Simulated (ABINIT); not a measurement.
# BN (P6_3/mmc): G0W0 in ABINIT against the bands in the screening

How does the gap of BN (P6_3/mmc) converge in the bands in the screening?

Calculated with ABINIT 10.8.3; PBE and many-body steps on it, plane waves.

The database entry behind the starting cell differs from later determinations by our own check (about 0.3 % short, minor phase), so it need not match the best structure at ambient conditions.

## 1. The starting structure

Symmetry: P6_3/mmc, No. 194, hexagonal system. Conventional cell: a = 2.498 Å, b = 2.498 Å, c = 6.636 Å, α = 90.00°, β = 90.00°, γ = 120.00°. Nearest to B lie 3 N at 1.44 Å. Nearest to N lie 3 B at 1.44 Å. Farther neighbours and most contacts between anions are not listed.

As a file:

```cif
data_structure
_symmetry_space_group_name_H-M 'P6_3/mmc'
_symmetry_Int_Tables_number 194
_cell_length_a 2.4982
_cell_length_b 2.4982
_cell_length_c 6.6357
_cell_angle_alpha 90.000
_cell_angle_beta 90.000
_cell_angle_gamma 120.000
_cell_volume 35.87
loop_
_atom_site_label
_atom_site_type_symbol
_atom_site_symmetry_multiplicity
_atom_site_Wyckoff_symbol
_atom_site_fract_x
_atom_site_fract_y
_atom_site_fract_z
_atom_site_occupancy
B1 B 2 c 0.33333 0.66667 0.25000 1
N1 N 2 d 0.33333 0.66667 0.75000 1
```

The cell and positions come from the Crystallography Open Database and are kept as given unless a step says otherwise.

## 2. Screening, 3×3×2 mesh, 16 bands, screening to 106.1 eV

This step: ABINIT 10.8.3; RPA screening on PBE, plane waves, norm-conserving pseudopotentials.

The RPA dielectric matrix is built and inverted for each q.

run.abi reads:

```
acell 3*1.0 Angstrom
rprim 
  2.498240000029 -0.000000000007 0.000000000000
  -1.249120000009 2.163539304779 0.000000000000
  0.000000000000 0.000000000000 6.635700000000
ntypat 2
znucl 5 7
natom 4
typat 1 1 2 2
xred 
  0.333333333333 0.666666666667 0.250000000000
  0.666666666667 0.333333333333 0.750000000000
  0.333333333333 0.666666666667 0.750000000000
  0.666666666667 0.333333333333 0.250000000000
pp_dirpath "pseudos"
pseudos "B.upf, N.upf"
ecut 36
ngkpt 3 3 2
nshiftk 1
shiftk 0 0 0
kptopt 1
chksymbreak 0
istwfk *1
occopt 1
irdwfk 1
optdriver 3
nband 16
ecuteps 3.9
inclvkb 2
awtr 1
symchi 1
indata_prefix "in"
outdata_prefix "out"
tmpdata_prefix "tmp"
```

Command:

```bash
$ OMP_NUM_THREADS=1 mpirun -n 4 abinit run.abi > log
```

Log:

```text
.Version 10.8.3 of ABINIT. v10.8.2 released Aug 2026.

 Symmetries : space group P6_3/m m c (#194); Bravais hP (primitive hexag.)
[... echo of the input left out ...]
== DATASET  1 ==================================================================
-   mpi_nproc: 4, omp_nthreads: 1 (-1 if OMP is not activated)

--- !DatasetInfo
iteration_state: {dtset: 1, }
dimensions: {natom: 4, nkpt: 6, mband: 16, nsppol: 1, nspinor: 1, nspden: 1, mpw: 2505, }
cutoff_energies: {ecut:  36.0, pawecutdg:  -1.0, }
electrons: {nelect:   1.60000000E+01, charge:   0.00000000E+00, occopt:   1.00000000E+00, tsmear:   1.00000000E-02, }

 SCREENING: Calculation of the susceptibility and dielectric matrices

 Based on a program developped by R.W. Godby, V. Olevano, G. Onida, and L. Reining.
 Incorporated in ABINIT by V. Olevano, G.-M. Rignanese, and M. Torrent.
.Using double precision arithmetic ; gwpc =  8

[... cell and pseudopotentials left out ...]
--------------------------------------------------------------------------------

 ==== K-mesh for the wavefunctions ====
 Number of points in the irreducible wedge :     6
[... list of points left out ...]
 Together with 24 symmetry operations and time-reversal symmetry
 yields    18 points in the full Brillouin Zone.

 ==== Q-mesh for the screening function ====
 Number of points in the irreducible wedge :     6
[... list of points left out ...]
 Together with 24 symmetry operations and time-reversal symmetry
 yields    18 points in the full Brillouin Zone.

 setmesh: FFT mesh size selected  =    18x   18x   48
          total number of points  =        15552

 vcoul_init : cutoff-mode = AUXILIARY_FUNCTION
 q-points for optical limit:   1
     1)      0.000010    0.000020    0.000030

- screening: taking advantage of time-reversal symmetry
- Maximum band index for partially occupied states nbvw = 8
- Remaining bands to be divided among processors   nbcw = 8
- Number of bands treated by each node ~2

 Number of electrons calculated from density =   16.0000; Expected =   16.0000
 average of density, n =  0.066106
 r_s =    1.5342
 omega_plasma =   24.8013 [eV]

 calculating chi0 at frequencies [eV] :
  1    0.000000E+00    0.000000E+00
  2    0.000000E+00    2.480130E+01

--------------------------------------------------------------------------------
  q-point number  1        q = ( 0.000000, 0.000000, 0.000000) [r.l.u.]
--------------------------------------------------------------------------------
[... chi0 elements left out ...]
 For q-point:  0.000010 0.000020 0.000030
  dielectric constant =   4.6407
  dielectric constant without local fields =   4.8780

  Average fulfillment of the sum rule on Im[epsilon] for q-point    1 :     23.18  [%]
[... wings left out ...]
  q-point number  2        q = ( 0.333333, 0.000000, 0.000000) [r.l.u.]
--------------------------------------------------------------------------------
[... chi0 elements left out ...]
  Average fulfillment of the sum rule on Im[epsilon] for q-point    2 :     30.19  [%]

 [... 4 further q-points ...]
```

It took 2.1 s on 4 MPI ranks of Arm Neoverse V2, shared host; peak memory 0.09 GiB.

This step gave:

* ε∞ with local fields, on this mesh, along the program's q direction: 4.641
* the same without local fields: 4.878
* plasma frequency: 24.80 eV
* plane waves in the screening matrix: 83

Local fields lower ε∞ by 5 %. On a Γ-centred mesh this coarse the value itself is usually too large, while a short band sum pulls it down.

## 3. 16 bands

The self-energy is evaluated for the states that the input lists, and the levels follow from it, in one-shot runs by the linearised quasiparticle equation.

This step: G0W0 on PBE, plane waves, norm-conserving pseudopotentials.

run.abi, as its differences from that of step 2:

```diff
@@ -25,8 +25,17 @@
 irdwfk 1
-optdriver 3
-nband 16
+optdriver 4
+nband 22
+gwcalctyp 0
+ecutsigx 36
+symsigma 1
+nkptgw 2
+kptgw 
+  0.3333333333 0.3333333333 0.5000000000
+  0.0000000000 0.0000000000 0.0000000000
+bdgw 
+  7 10
+  7 10
 ecuteps 3.9
-inclvkb 2
-awtr 1
-symchi 1
+irdscr 1
+ppmodel 1
 indata_prefix "in"
```

Log:

```text
.Version 10.8.3 of ABINIT. v10.8.2 released Aug 2026.

 Symmetries : space group P6_3/m m c (#194); Bravais hP (primitive hexag.)
[... echo of the input left out ...]
== DATASET  1 ==================================================================
-   mpi_nproc: 4, omp_nthreads: 1 (-1 if OMP is not activated)

--- !DatasetInfo
iteration_state: {dtset: 1, }
dimensions: {natom: 4, nkpt: 6, mband: 22, nsppol: 1, nspinor: 1, nspden: 1, mpw: 2505, }
cutoff_energies: {ecut:  36.0, pawecutdg:  -1.0, }
electrons: {nelect:   1.60000000E+01, charge:   0.00000000E+00, occopt:   1.00000000E+00, tsmear:   1.00000000E-02, }

 SIGMA: Calculation of the GW corrections

 Based on a program developped by R.W. Godby, V. Olevano, G. Onida, and L. Reining.
 Incorporated in ABINIT by V. Olevano, G.-M. Rignanese, and M. Torrent.
.Using double precision arithmetic ; gwpc =  8

[... cell and pseudopotentials left out ...]
--------------------------------------------------------------------------------

 ==== K-mesh for the wavefunctions ====
 Number of points in the irreducible wedge :     6
[... list of points left out ...]
 Together with 24 symmetry operations and time-reversal symmetry
 yields    18 points in the full Brillouin Zone.

 ==== Q-mesh for screening function ====
 Number of points in the irreducible wedge :     6
[... list of points left out ...]
 Together with 24 symmetry operations and time-reversal symmetry
 yields    18 points in the full Brillouin Zone.

 vcoul_init : cutoff-mode = AUXILIARY_FUNCTION
 q-points for optical limit:   1
     1)      0.000010    0.000020    0.000030
 setmesh: FFT mesh size selected  =    24x   24x   72
          total number of points  =        41472

 Number of electrons calculated from density =   16.0000; Expected =   16.0000
 average of density, n =  0.066106
 r_s =    1.5342
 omega_plasma =   24.8013 [eV]

 === KS Band Gaps ===
  >>>> For spin  1
   Minimum direct gap =   4.6865 [eV], located at k-point      :   0.3333  0.3333  0.5000
   Fundamental gap    =   4.6865 [eV], Top of valence bands at :   0.3333  0.3333  0.5000
                                       Bottom of conduction at :   0.3333  0.3333  0.5000
 SIGMA fundamental parameters:
 PLASMON POLE MODEL  1
 number of plane-waves for SigmaX                 2481
 number of plane-waves for SigmaC and W             83
 number of plane-waves for wavefunctions          2481
 number of bands                                    22
 number of independent spin polarizations            1
 number of spinorial components                      1
 number of k-points in IBZ                           6
 number of q-points in IBZ                           6
 number of symmetry operations                      24
 number of k-points in BZ                           18
 number of q-points in BZ                           18
 number of frequencies for dSigma/dE                 9
 frequency step for dSigma/dE [eV]                0.25
 number of omega for Sigma on real axis              0
 max omega for Sigma on real axis  [eV]           0.00
 zcut for avoiding poles [eV]                     0.10

 EPSILON^-1 parameters (SCR file):
 dimension of the eps^-1 matrix on file             83
 dimension of the eps^-1 matrix used                83
 number of plane-waves for wavefunctions          2481
 number of bands                                    16
 number of q-points in IBZ                           6
 number of frequencies                               2
 number of real frequencies                          1
 number of imag frequencies                          1

 matrix elements of self-energy operator (all in [eV])

 Perturbative Calculation

--- !SelfEnergy_ee
iteration_state: {dtset: 1, }
kpoint     : [   0.333,    0.333,    0.500, ]
spin       : 1
KS_gap     :    4.686
QP_gap     :    6.597
Delta_QP_KS:    1.911
data: !SigmaeeData |
     Band     E0 <VxcDFT>   SigX SigC(E0)      Z dSigC/dE  Sig(E)    E-E0       E
        7   2.846 -16.653 -19.445   3.142   0.812  -0.231 -16.369   0.285   3.131
        8   2.846 -16.653 -19.445   3.142   0.812  -0.231 -16.369   0.285   3.131
        9   7.533 -10.898  -5.334  -2.953   0.841  -0.189  -8.702   2.196   9.728
       10   7.533 -10.898  -5.334  -2.953   0.841  -0.189  -8.702   2.196   9.728

--- !SelfEnergy_ee
iteration_state: {dtset: 1, }
kpoint     : [   0.000,    0.000,    0.000, ]
spin       : 1
KS_gap     :    6.597
QP_gap     :    7.831
Delta_QP_KS:    1.234
data: !SigmaeeData |
     Band     E0 <VxcDFT>   SigX SigC(E0)      Z dSigC/dE  Sig(E)    E-E0       E
        7   1.549 -18.475 -22.332   3.851   0.820  -0.220 -18.480  -0.005   1.544
        8   1.549 -18.475 -22.332   3.851   0.820  -0.220 -18.480  -0.005   1.544
        9   8.146  -8.633  -4.490  -2.723   0.866  -0.155  -7.403   1.230   9.375
       10  13.178 -13.714  -7.123  -3.421   0.807  -0.240 -11.156   2.558  15.736

== END DATASET(S) ==============================================================
================================================================================

 -outvars: echo values of variables after computation  --------
           etotal      0.0000000000E+00
            nband          22
             nkpt           6
          spgroup         194
 [... the other variables as echoed above ...]

 Calculation completed.
```

It took 2.1 s on 4 MPI ranks; peak memory 0.1 GiB; 8.2 s of CPU time.

Numbers from this step:

```
G0W0 gap on the points computed              : 6.244 eV
starting gap on the mesh                     : 4.686 eV
k of the valence top                         : 0.3333, 0.3333, 0.5
k of the conduction bottom                   : 0, 0, 0
Z at the valence top                         : 0.812
Z at the conduction bottom                   : 0.866
least direct G0W0 gap on the computed points : 6.597 eV
```

The gap on the mesh goes from 4.69 eV to 6.24 eV, a correction of +1.56 eV.

## 4. Screening, 3×3×2 mesh, 22 bands, screening to 106.1 eV

This step: RPA screening on PBE, plane waves, norm-conserving pseudopotentials.

run.abi, as its differences from that of step 3:

```diff
@@ -25,17 +25,8 @@
 irdwfk 1
-optdriver 4
+optdriver 3
 nband 22
-gwcalctyp 0
-ecutsigx 36
-symsigma 1
-nkptgw 2
-kptgw 
-  0.3333333333 0.3333333333 0.5000000000
-  0.0000000000 0.0000000000 0.0000000000
-bdgw 
-  7 10
-  7 10
 ecuteps 3.9
-irdscr 1
-ppmodel 1
+inclvkb 2
+awtr 1
+symchi 1
 indata_prefix "in"
```

Log:

```text
.Version 10.8.3 of ABINIT. v10.8.2 released Aug 2026.

 Symmetries : space group P6_3/m m c (#194); Bravais hP (primitive hexag.)
[... echo of the input left out ...]
== DATASET  1 ==================================================================
-   mpi_nproc: 4, omp_nthreads: 1 (-1 if OMP is not activated)

--- !DatasetInfo
iteration_state: {dtset: 1, }
dimensions: {natom: 4, nkpt: 6, mband: 22, nsppol: 1, nspinor: 1, nspden: 1, mpw: 2505, }
cutoff_energies: {ecut:  36.0, pawecutdg:  -1.0, }
electrons: {nelect:   1.60000000E+01, charge:   0.00000000E+00, occopt:   1.00000000E+00, tsmear:   1.00000000E-02, }

 SCREENING: Calculation of the susceptibility and dielectric matrices

 Based on a program developped by R.W. Godby, V. Olevano, G. Onida, and L. Reining.
 Incorporated in ABINIT by V. Olevano, G.-M. Rignanese, and M. Torrent.
.Using double precision arithmetic ; gwpc =  8

[... cell and pseudopotentials left out ...]
--------------------------------------------------------------------------------

 ==== K-mesh for the wavefunctions ====
 Number of points in the irreducible wedge :     6
[... list of points left out ...]
 Together with 24 symmetry operations and time-reversal symmetry
 yields    18 points in the full Brillouin Zone.

 ==== Q-mesh for the screening function ====
 Number of points in the irreducible wedge :     6
[... list of points left out ...]
 Together with 24 symmetry operations and time-reversal symmetry
 yields    18 points in the full Brillouin Zone.

 setmesh: FFT mesh size selected  =    18x   18x   48
          total number of points  =        15552

 vcoul_init : cutoff-mode = AUXILIARY_FUNCTION
 q-points for optical limit:   1
     1)      0.000010    0.000020    0.000030

- screening: taking advantage of time-reversal symmetry
- Maximum band index for partially occupied states nbvw = 8
- Remaining bands to be divided among processors   nbcw = 14
- Number of bands treated by each node ~3

 Number of electrons calculated from density =   16.0000; Expected =   16.0000
 average of density, n =  0.066106
 r_s =    1.5342
 omega_plasma =   24.8013 [eV]

 calculating chi0 at frequencies [eV] :
  1    0.000000E+00    0.000000E+00
  2    0.000000E+00    2.480130E+01

--------------------------------------------------------------------------------
  q-point number  1        q = ( 0.000000, 0.000000, 0.000000) [r.l.u.]
--------------------------------------------------------------------------------
[... chi0 elements left out ...]
 For q-point:  0.000010 0.000020 0.000030
  dielectric constant =   4.7532
  dielectric constant without local fields =   5.0264

  Average fulfillment of the sum rule on Im[epsilon] for q-point    1 :     37.44  [%]
[... wings left out ...]
  q-point number  2        q = ( 0.333333, 0.000000, 0.000000) [r.l.u.]
--------------------------------------------------------------------------------
[... chi0 elements left out ...]
  Average fulfillment of the sum rule on Im[epsilon] for q-point    2 :     44.62  [%]

 [... 4 further q-points ...]
```

It took 2.3 s on 4 MPI ranks; peak memory 0.09 GiB; 9 s of CPU time.

Numbers from this step:

```
ε∞ with local fields, on this mesh, along the program's q direction : 4.753
the same without local fields                                       : 5.026
plasma frequency                                                    : 24.80 eV
plane waves in the screening matrix                                 : 83
```

(Continued in part 2 of 2.)

[Paths, hosts, dates, memory and timing lines, banners, echoed tables and standing remarks are left out of the program output.]

[Logs are printed without paths, hosts, clocks, repeated set-up lines and the standing remarks that a program may print on its own settings, such as how far it seeks lower states.]

[Runs of the session that timed out or met a known fault of the program may be left out.]

[Hosts, paths, dates, database ids (printed as entryN), source tags and the programs' standing remarks are cut or masked in the printed files.]

[G0W0 gaps are taken among the corrected bands and points alone; a level outside them can change the order at an edge.]

[Where the unnamed code stands beside ABINIT at settings called matched, ABINIT's density can come from a denser mesh and the files from another edition; pairs whose starting gaps differed by over 0.03 eV were left out, so agreement reads better than it is.]
